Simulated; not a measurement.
# From spin parameters to the magnetic ion

A crystal has the composition MCl3, where M is a 3d element. A calculation (PBE+U, spin-orbit coupling in second variation) gives:

| Quantity | Value |
| --- | --- |
| S | 1/2 |
| g, averaged over the cell's ions | ⊥ 1.9389, ∥ 1.9939 |
| moment in its sphere | 0.75 μB |

**Question.** Which ion is it, and why?

The crystal is TiCl3, space group P6_3/mcm. The spin sits on Ti, with 6 Cl at 2.45 Å round it. With the usual charges of the other elements M must be +3. The high-spin ion of that charge with S = 1/2 in this row is Ti³⁺ d¹. Low-spin ions are left aside. The shift is negative: in a shell less than half full the orbital moment opposes the spin.

Run time: 84 s on 2 threads of Arm Neoverse V1, shared host (SCF, magnetic anisotropy and fields at the nuclei, PBE+U, spin-polarised, TiCl3, 8 atoms, k-mesh 4×4×3, cutoff 420 eV).

[Hosts, paths, dates, database ids (printed as entryN), source tags and the programs' standing remarks are cut or masked in the printed files.]
